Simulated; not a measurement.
# Hf_Mg in MgO (Fm-3m), charge +1, part 2 of 2

How does the lattice of MgO (Fm-3m) respond to Hf_Mg at charge +1, and which states lie at the filling edge? The model is a cell of 54 host atoms with 1 Mg taken out and 1 Hf put in.

Plane-wave PAW DFT, r2SCAN; relaxation and single points of a defect supercell at fixed charge in a uniform background.

So far: The starting structure; Relaxation, r2SCAN.

### Step 3. Levels and charges at this geometry

Level of this step: plane-wave PAW DFT, r2SCAN; single point of a charged defect supercell on the structure relaxed with r2SCAN; PAW set soft_1.

The relaxed structure is kept and the sampling changed to a 2×2×2 shifted mesh. This run also reports how far each state near the gap is spread, and the spin density at the nuclei.

The sampling is now a 2×2×2 shifted mesh.

qp1_M1.point/input.yaml

```yaml
crystal:
  checkpoint: "../qp1_M1.relax.run"
  host: checkpoint
total_charge: 1
basis:
  ecutwfc: 500
  xc_grid: 2
hamiltonian:
  xc: r2scan
  pseudopotentials: { kind: paw, paw: { folder: soft_1 } }
kpoints:
  mp_grid: { grid: [2, 2, 2], shift: [0.5, 0.5, 0.5] }
magnetization:
  spin_polarized: true
  initial_magnetization: 1
  spin_locking: { lock_magnetization: hard }
scf:
  occupations: { method: fermi_dirac, width: 0.01 }
  max_iter: 100
output:
  forces: true
  eigenvalues: true
  charged_corrections:
    epsilon: 3.24
    static_epsilon: 10.37
    defect_position: [0.666667, 0.666667, 0.333333]
  eigenstates: { localisation: true }
  populations: true
  efg: {}
  band_densities: [{ bands: [v1, v1] }, { bands: [c1, c1] }]
  write_density: true
  write_potential: true
  volumetric_format: npy
checkpoint:
  read: "../qp1_M1.relax.run"
  write: "../qp1_M1.point.run"
  compress: false
  write_wavefunctions: false
  write_every: 100000
```

The run is started by

```sh
$ dft run input.yaml --threads 4 --pin off --max-ram 7536MiB --backend cpu --events-out ev --progress --plain --runs-dir out
```

Numbers of over 12 decimals in the logs are rounded to 6 here.

The program printed:

```text
[...]
crystal.checkpoint: the structure is that of <dir>, a `relax` run, at its step 8: its result, under r2scan at a charge of 1 e; 54 atoms read, 0 with a starting moment; crystal.structure_sha256 for this input is
Hf: output.efg is read without spin–orbit coupling, which moves field gradients at and beside such atoms by some per cent and up to a factor of two; PAW files take it under magnetization.noncollinear and magnetization.spin_orbit
[...]
Crystal: 54 atoms, lattice volume = 502.776 Å³
Basis set: ecut = 500 eV, 12675 PW (Γ), exchange–correlation on 144×144×144 points (8 copies of the dense FFT grid, shifted against one another)
Bands: 278, of which v1, the nominal top of the filled ones, is band 224 counted from 1 (223 counted from 0)
Symmetry: 1 space group operations
[...]
k-points: 4 of 8 (time reversal used)
[...]
Stability of the state it starts from, as read at its close in the collinear treatment: not read, because the mixer in use, unlike msr1, does not test its closes by its own steps (another_mixer); its run was given moments
Starting moments: Σ|m| = 1 μB on 54 of 54 sites; this step starts from the density that it was given
[...]
SCF iter   9: F=-81271.312653 eV  HF=-81271.312653 eV  |F-HF|=8.25e-9  |Δ(HF+E_count)|=   5.15e-8  Δρ=2.50e-6 (↑2.42e-6 ↓2.50e-6)  dr2=7.90e-8  dr2_τ=1.15e-9  dr2_m=4.33e-10  M=1.000 μB ∫|m|=1.056 μB  ethr=2.24e-11  ⟨swp⟩=9.8  Hψ=13000  notcnv=0
SCF 1 converged in 9 iterations: F = -81271.312653 eV  dr2 = 7.90e-8
[...]
this state was not tested for a lower state beside it, because the mixer in use, unlike msr1, does not test its closes by its own steps (another_mixer; see scf.mixing.algorithm and scf.lower_state_search)
SCF converged after 9 iterations
Magnetization: 1.0000 μB (224.0000 up, 223.0000 down)
Absolute magnetization: 1.0689 μB (∫|ρ↑−ρ↓|, with the PAW one-centre terms)
[...]
Per-site moments (μB) at R_I (Å): [(0.000135722, 0.860014), (0.000969417, 0.850573), (0.00010983, 0.866647), [... 51 left out ...]
Free energy (F): -81271.312653 eV
[...]
Internal energy: -81271.312653 eV  (E = F + TS)
E sigma→0 (E₀):  -81271.312653 eV
Fermi energy:    13.968406 (↑ 13.969249, ↓ 11.275025) eV
[...]
--- Forces (eV/Å), atoms counted from 1 ---
  atom   1  Mg     0.00829717     0.00571060    -0.02078522
  atom   2  O      0.00173894     0.00069006    -0.00115823
  [... 12 atoms left out ...]
  atom  15  Mg    -0.00301539    -0.01872897    -0.02014074
  [... 12 atoms left out ...]
  atom  28  O     -0.03242605    -0.02415524    -0.10786930
  [... 3 atoms left out ...]
  atom  32  O     -0.02668445    -0.10845549    -0.02554679
  [... 1 atom left out ...]
  atom  34  O      0.11161542     0.02533226     0.02766381
  [... 4 atoms left out ...]
  atom  39  Mg    -0.01668712    -0.00135291    -0.01689653
  [... 4 atoms left out ...]
  atom  44  O     -0.11351937    -0.02480564    -0.03053518
  [... 1 atom left out ...]
  atom  46  O      0.02715842     0.10960246     0.02241979
  [... 2 atoms left out ...]
  atom  49  Mg     0.01868650     0.01780415     0.00129762
  atom  50  O      0.02841610     0.02265388     0.10615457
  atom  51  Hf    -0.00333309     0.00296837     0.00175484
  [... 3 atoms left out ...]
  max |Σ_I F_I| component: 1.25e-2 eV/Å
--- PAW observables at the nuclei: V_zz in 10²¹ V/m², potentials from the cell's mean, atoms counted from 1 ---
  [... 28 lines on atoms farther from the defect left out ...]
  atom  15  Mg V_zz =    -0.521094   η = 0.3161   by run symmetry: allowed
            electrostatic potential = -1106.138425 V   contact ρ = 7811.443629 e/Å³   contact ρ_s (e/Å³): all electrons -0.012844, valence -0.011868
  [... 24 lines on atoms farther from the defect left out ...]
  atom  28  O  V_zz =    -1.015317   η = 0.9309   by run symmetry: allowed
[...]
atom  32  O  V_zz =    -1.008983   η = 0.9399   by run symmetry: allowed
[...]
atom  34  O  V_zz =    -1.002769   η = 0.9448   by run symmetry: allowed
[...]
atom  39  Mg V_zz =    -0.526159   η = 0.3129   by run symmetry: allowed
[...]
atom  44  O  V_zz =    -1.002969   η = 0.9477   by run symmetry: allowed
[...]
atom  46  O  V_zz =    -1.006582   η = 0.9387   by run symmetry: allowed
[...]
atom  49  Mg V_zz =    -0.524354   η = 0.3147   by run symmetry: allowed
[...]
atom  50  O  V_zz =    -1.013880   η = 0.9293   by run symmetry: allowed
[...]
atom  51  Hf V_zz =   -17.986588   η = 0.0051   by run symmetry: allowed
[...]
--- Charged-cell corrections in eV (Makov–Payne, q = +1.000 e, ε = 3.240 of the electrons, 10.370 with the ions) ---
[...]
E_corr1          = +0.807157  (monopole, q²α_M/2εL)
  F Makov-Payne    = n/a  (the rows are of the electrons' constant alone; dft place-levels tells what screens the charge)
[...]
--- Band table (eV; the first three rows and the last of 8) ---
[...]
[... further k-points left out ...]
--- Löwdin populations: 54 sites ---
  site symbol       q [e]    m [muB]
     0     Mg      8.4306     0.0001
     1      O      7.4222     0.0007
  [... 12 atoms left out ...]
    14     Mg      8.4212    -0.0001
  [... 12 atoms left out ...]
    27      O      7.2122     0.0175
  [... 3 atoms left out ...]
    31      O      7.2121     0.0174
  [... 1 atom left out ...]
    33      O      7.2120     0.0173
  [... 4 atoms left out ...]
    38     Mg      8.4212    -0.0001
  [... 4 atoms left out ...]
    43      O      7.2119     0.0173
  [... 1 atom left out ...]
    45      O      7.2121     0.0174
  [... 2 atoms left out ...]
    48     Mg      8.4212    -0.0001
    49      O      7.2124     0.0175
    50     Hf     25.2338     0.8308
  [... 3 atoms left out ...]
  spilling = 0.007977 (of n_electrons = 447.000000)
--- Band densities, each state counted as filled ---
  window                                       electrons  max residual (eV)  cut levels
  bands: [v1, v1]                    1.000000 + 1.000000             1.5e-4           0
  bands: [c1, c1]                    1.000000 + 1.000000             1.5e-4           0
```

The job ended after 3 min (4 threads of Intel Xeon Platinum 8175M at 2.50GHz (Skylake/Cascade Lake), shared host; peak memory 4.1 GiB).

Under r2SCAN at a 2×2×2 shifted mesh the largest force component on this structure is 0.11 eV/Å, so it isn't at rest in these settings.

From eigenstates.tsv, first k-point; energies on the run's zero. The participation number counts the atoms that a state is spread over, of 54; bands count from 0.

```
spin  band  energy (eV)  occupation  participation  largest share on  share
down   217        7.724        1.00           21.2               O40   0.06
down   218        7.777        1.00           27.7               O42   0.05
down   219        7.866        1.00           26.9                O2   0.06
down   220        7.867        1.00           26.9               O24   0.06
down   221        8.166        1.00           28.2               O10   0.05
down   222        8.166        1.00           28.2                O6   0.05
down   223       14.377        0.00           53.4               O28   0.02
down   224       14.644        0.00            3.1              Hf51   0.55
down   225       14.645        0.00            3.1              Hf51   0.55
down   226       15.325        0.00            3.5              Hf51   0.52
down   227       16.344        0.00           52.4               O28   0.02
  up   218        7.769        1.00           26.9                O6   0.05
  up   219        7.863        1.00           26.8                O2   0.06
  up   220        7.863        1.00           26.7               O24   0.06
  up   221        8.162        1.00           28.0               O10   0.05
  up   222        8.162        1.00           28.0                O6   0.05
  up   223       13.487        1.00            3.4              Hf51   0.53
  up   224       14.370        0.00            3.4              Hf51   0.53
  up   225       14.371        0.00            3.3              Hf51   0.53
  up   226       14.374        0.00           35.5              Hf51   0.11
  up   227       16.295        0.00           51.5               O28   0.03
  up   228       16.896        0.00           49.9                O6   0.04
```

Under r2SCAN at the first k-point of a 2×2×2 shifted mesh, the highest filled state is spin up, spread over 3 of 54 atoms, and the lowest empty one, 0.88 eV above it, is spin up, spread over 3 of 54 atoms.

Valence electrons by atom (Löwdin), nearest atoms first, with the excess over far atoms of the same element, which can also hold differences between inequivalent host sites (the log counts sites from 0):

```
atom  distance from the centre (Å)  electrons  excess
Hf51                          0.00     25.234       -
 O50                          2.14      7.212  -0.209
 O32                          2.14      7.212  -0.209
 O34                          2.14      7.212  -0.209
 O44                          2.14      7.212  -0.209
 O46                          2.14      7.212  -0.209
 O28                          2.15      7.212  -0.209
Mg39                          3.01      8.421  -0.011
```

The largest moments in the atoms' spheres: Hf51 0.32, O28 0.02, O50 0.02, O32 0.02, O46 0.02, O44 0.02 μB.

Isotropic hyperfine couplings from the contact spin densities (Fermi contact term with core polarisation, no dipolar part), the largest:

```
atom  isotope  distance from the centre (Å)  contact spin density (e/Å³)  A (MHz)
Hf51    177Hf                          0.00                        -1.83    -49.2
 O28      17O                          2.15                        0.111    -10.0
 O50      17O                          2.14                        0.111    -10.0
 O44      17O                          2.14                        0.111    -10.0
 O32      17O                          2.14                        0.111    -10.0
 O34      17O                          2.14                        0.111    -10.0
 O46      17O                          2.14                        0.111    -10.0
 O26      17O                          3.63                       0.0558     -5.0
 O52      17O                          3.62                       0.0554     -5.0
 O24      17O                          4.70                       0.0358     -3.2
```

Spin density in the ac plane at fractional y = 0.667, through the centre, with atoms of Mg and Hf within 0.45 Å of it.

Ten even steps from '_' (0.00 e/Å³) to '@' (0.29 e/Å³), each cell a mean:
```
__________________________________________________
__________________________________________________
__________________________________________________
__________________________________________________
__________________________________________________
__________________________________________________
__________________________________________________
__________________________________________________
__________________________________________________
__________________________________________________
__________________________________________________
__________________________________________________
__________________________....__..::..____________
____________________________::....**++::__________
______________________________::..##@@==..________
__________________________..::....::++==..________
__________________________::++@@==....____________
__________________________..--%%**..::::__________
____________________________..----..__::..________
______________________________....________________
__________________________________________________
__________________________________________________
__________________________________________________
__________________________________________________
```
Columns run along a (8.9 Å), rows up along c (8.9 Å). Atoms in or near the plane, at fractional coordinates: Mg at (0.01, 0.99), Mg at (0.00, 0.33), Mg at (0.00, 0.67), Mg at (0.33, 0.00), Mg at (0.33, 0.33), Mg at (0.33, 0.67), Mg at (0.67, 0.00), Hf at (0.67, 0.33), Mg at (0.67, 0.67).

Electrostatic potential energy in the ac plane at fractional y = 0.667, through the centre, with atoms of Mg and Hf within 0.45 Å of it. With pseudopotentials it is smooth inside the atoms' cores, unlike the true potential.

Ten even steps from '_' (-77 eV) to '@' (12 eV), each cell a mean:
```
__..**@@@@@@%%++..__++%%@@@@@@**..__--%%@@@@@@%%--
++==**@@@@@@@@%%**++**%%@@@@@@@@**==++%%@@@@@@@@%%
@@%%%%@@@@@@@@@@@@%%%%@@@@@@@@@@@@%%%%@@@@@@@@@@@@
@@@@@@@@@@@@@@@@@@@@@@@@@@@@@@@@@@@@@@@@@@@@@@@@@@
@@@@@@@@@@@@@@@@@@@@@@@@@@@@@@@@@@@@@@@@@@@@@@@@@@
%%@@@@@@@@@@##**##@@@@@@@@@@%%####%%@@@@@@@@@@####
--##@@@@@@%%++..::**@@@@@@@@##--..==%%@@@@@@%%++::
__--%%@@@@@@**..__..##@@@@@@%%--____==%%@@@@%%++__
__..**@@@@@@%%++....**@@@@@@@@##::__--%%@@@@@@%%--
++++##@@@@@@@@%%##++##@@@@@@@@@@##++**%%@@@@@@@@%%
@@%%@@@@@@@@@@@@@@@@@@@@@@@@@@@@@@@@%%@@@@@@@@@@@@
@@@@@@@@@@@@@@@@@@@@@@@@@@@@@@@@@@@@@@@@@@@@@@@@@@
@@@@@@@@@@@@@@@@@@@@@@@@@@@@%%%%%%@@@@@@@@@@@@@@@@
%%@@@@@@@@@@%%##%%@@@@@@@@%%##****##@@@@@@@@@@####
--##@@@@@@@@++::--**@@@@@@%%********##@@@@@@%%++::
__::##@@@@@@**..__::##@@@@@@##**####**##@@@@@@++__
__..**@@@@@@%%==____++@@@@@@%%****##****%%@@@@%%==
++++##@@@@@@@@%%**++##@@@@@@@@%%********%%@@@@@@%%
@@%%@@@@@@@@@@@@@@%%%%@@@@@@@@@@%%####%%@@@@@@@@@@
@@@@@@@@@@@@@@@@@@@@@@@@@@@@@@@@@@@@@@@@@@@@@@@@@@
@@@@@@@@@@@@@@@@@@@@@@@@@@@@@@@@@@@@@@@@@@@@@@@@@@
%%@@@@@@@@@@%%##%%@@@@@@@@@@%%####@@@@@@@@@@@@%%##
==##@@@@@@@@**::::**@@@@@@@@##--::++%%@@@@@@%%**--
__--%%@@@@@@**..__..##@@@@@@%%::____++@@@@@@@@++__
```
Columns run along a (8.9 Å; values clipped at the 3rd and 97th percentile), rows up along c (8.9 Å). Atoms in or near the plane, at fractional coordinates: Mg at (0.01, 0.99), Mg at (0.00, 0.33), Mg at (0.00, 0.67), Mg at (0.33, 0.00), Mg at (0.33, 0.33), Mg at (0.33, 0.67), Mg at (0.67, 0.00), Hf at (0.67, 0.33), Mg at (0.67, 0.67).

Valence density in the ac plane at fractional y = 0.667, through the centre, with atoms of Mg and Hf within 0.45 Å of it. It is the smooth field of the valence electrons, not physical close to the nuclei.

Ten steps, logarithmic in the rise over the least value, from '0' (0 e/Å³) to '9' (46 e/Å³), each cell a mean:
```
8730000477300003785000015
4420000024200000243000001
0000000000000000000000000
0000000000000000000000000
0000000000000000000000000
0000001210000002200000011
5100003663000005651000046
8500003786100005884000048
7620000476200002675000015
3310000023100000132000001
0000000000000000000000000
0000000000000000000000000
0000000000000011000000000
0000000110000124421000012
5200003662000137863000036
8610003786100037996200037
7630000477300015897300005
3310000034100002465300000
0000000000000000122100000
0000000000000000000000000
0000000000000000000000000
0000000110000001100000001
5100002663000005640000035
8610002787100006873000037
```
Columns run along a (8.9 Å), rows up along c (8.9 Å). Atoms in or near the plane, at fractional coordinates: Mg at (0.01, 0.99), Mg at (0.00, 0.33), Mg at (0.00, 0.67), Mg at (0.33, 0.00), Mg at (0.33, 0.33), Mg at (0.33, 0.67), Mg at (0.67, 0.00), Hf at (0.67, 0.33), Mg at (0.67, 0.67).

From the caveats of place-levels on the r2SCAN run of this state at a 2×2×2 shifted mesh, each cut to its opening words:

- charge +1 (1 μB): its alignment with the host at atomic sites is doubtful: the cell is too small to show whether the defect's potential has decayed: take a larger one
- charge +1 (1 μB): flagged: stability check not made

### Step 4. Results

```
charge                                                                 : +1
total moment                                                           : 1.00 μB, locked in the input
energy gained in the first finished relaxation of this state as set up : 1.31 eV, from the randomly displaced start
largest displacement from the ideal sites                              : 0.07 Å
neighbours of Hf51                                                     : O 2.14, O 2.14, O 2.14, O 2.14, O 2.14, O 2.14 Å
correction by place-levels, image charge and alignment (r2SCAN)        : 0.82 eV
move of Hf51 off its site                                              : 0.00 Å
highest filled state at the first k-point                              : spin up, spread over 3 of 54 atoms
lowest empty state at the first k-point                                : 0.88 eV above it, spin up, spread over 3 of 54 atoms
largest contact hyperfine coupling                                     : -49 MHz (177Hf, Hf51)
```

At charge +1 the cell relaxes by 1.31 eV from its start (a figure that depends in part on that start) in its first finished relaxation; after the last one (r2SCAN) atoms stand up to 0.07 Å from the ideal sites; at the first k-point the highest filled state is spread over 3 of 54 atoms and the lowest empty one lies 0.88 eV above it. place-levels (r2SCAN) holds charge +1 at 1 μB, and puts (+2/+1) at 4.77 eV and (+1/0) at 5.56 eV above the valence top, with a gap of 5.68 eV. The energy fell by 1.313 eV from the randomly displaced start; against the sites as typed, O28 ends farthest off, by 0.07 Å, once the mean shift is taken out. Against a neutral run at the same places, place-levels reads the difference in charge as narrow (1.18 Å where it is widest against the cell, wide from 1.26 Å); the carrier so read can be that of either run. Keep in mind: the images are only 8.9 Å apart; r2SCAN makes the gap too small and tends to spread out bound carriers; spin–orbit coupling, which can matter with heavy atoms, is left out; force components of up to 0.11 eV/Å remain in a run at the final settings.

[Logs are printed without paths, hosts, clocks, repeated set-up lines and the standing remarks that a program may print on its own settings, such as how far it seeks lower states.]

[Hosts, paths, dates, database ids (printed as entryN), source tags and the programs' standing remarks are cut or masked in the printed files.]

[A defect's name tells the site on which it was built; relaxed atoms can leave that site.]

[For some hosts the program warned that the k-mesh of the response run may be too coarse for force constants and the static dielectric constant; such warnings are not shown here.]
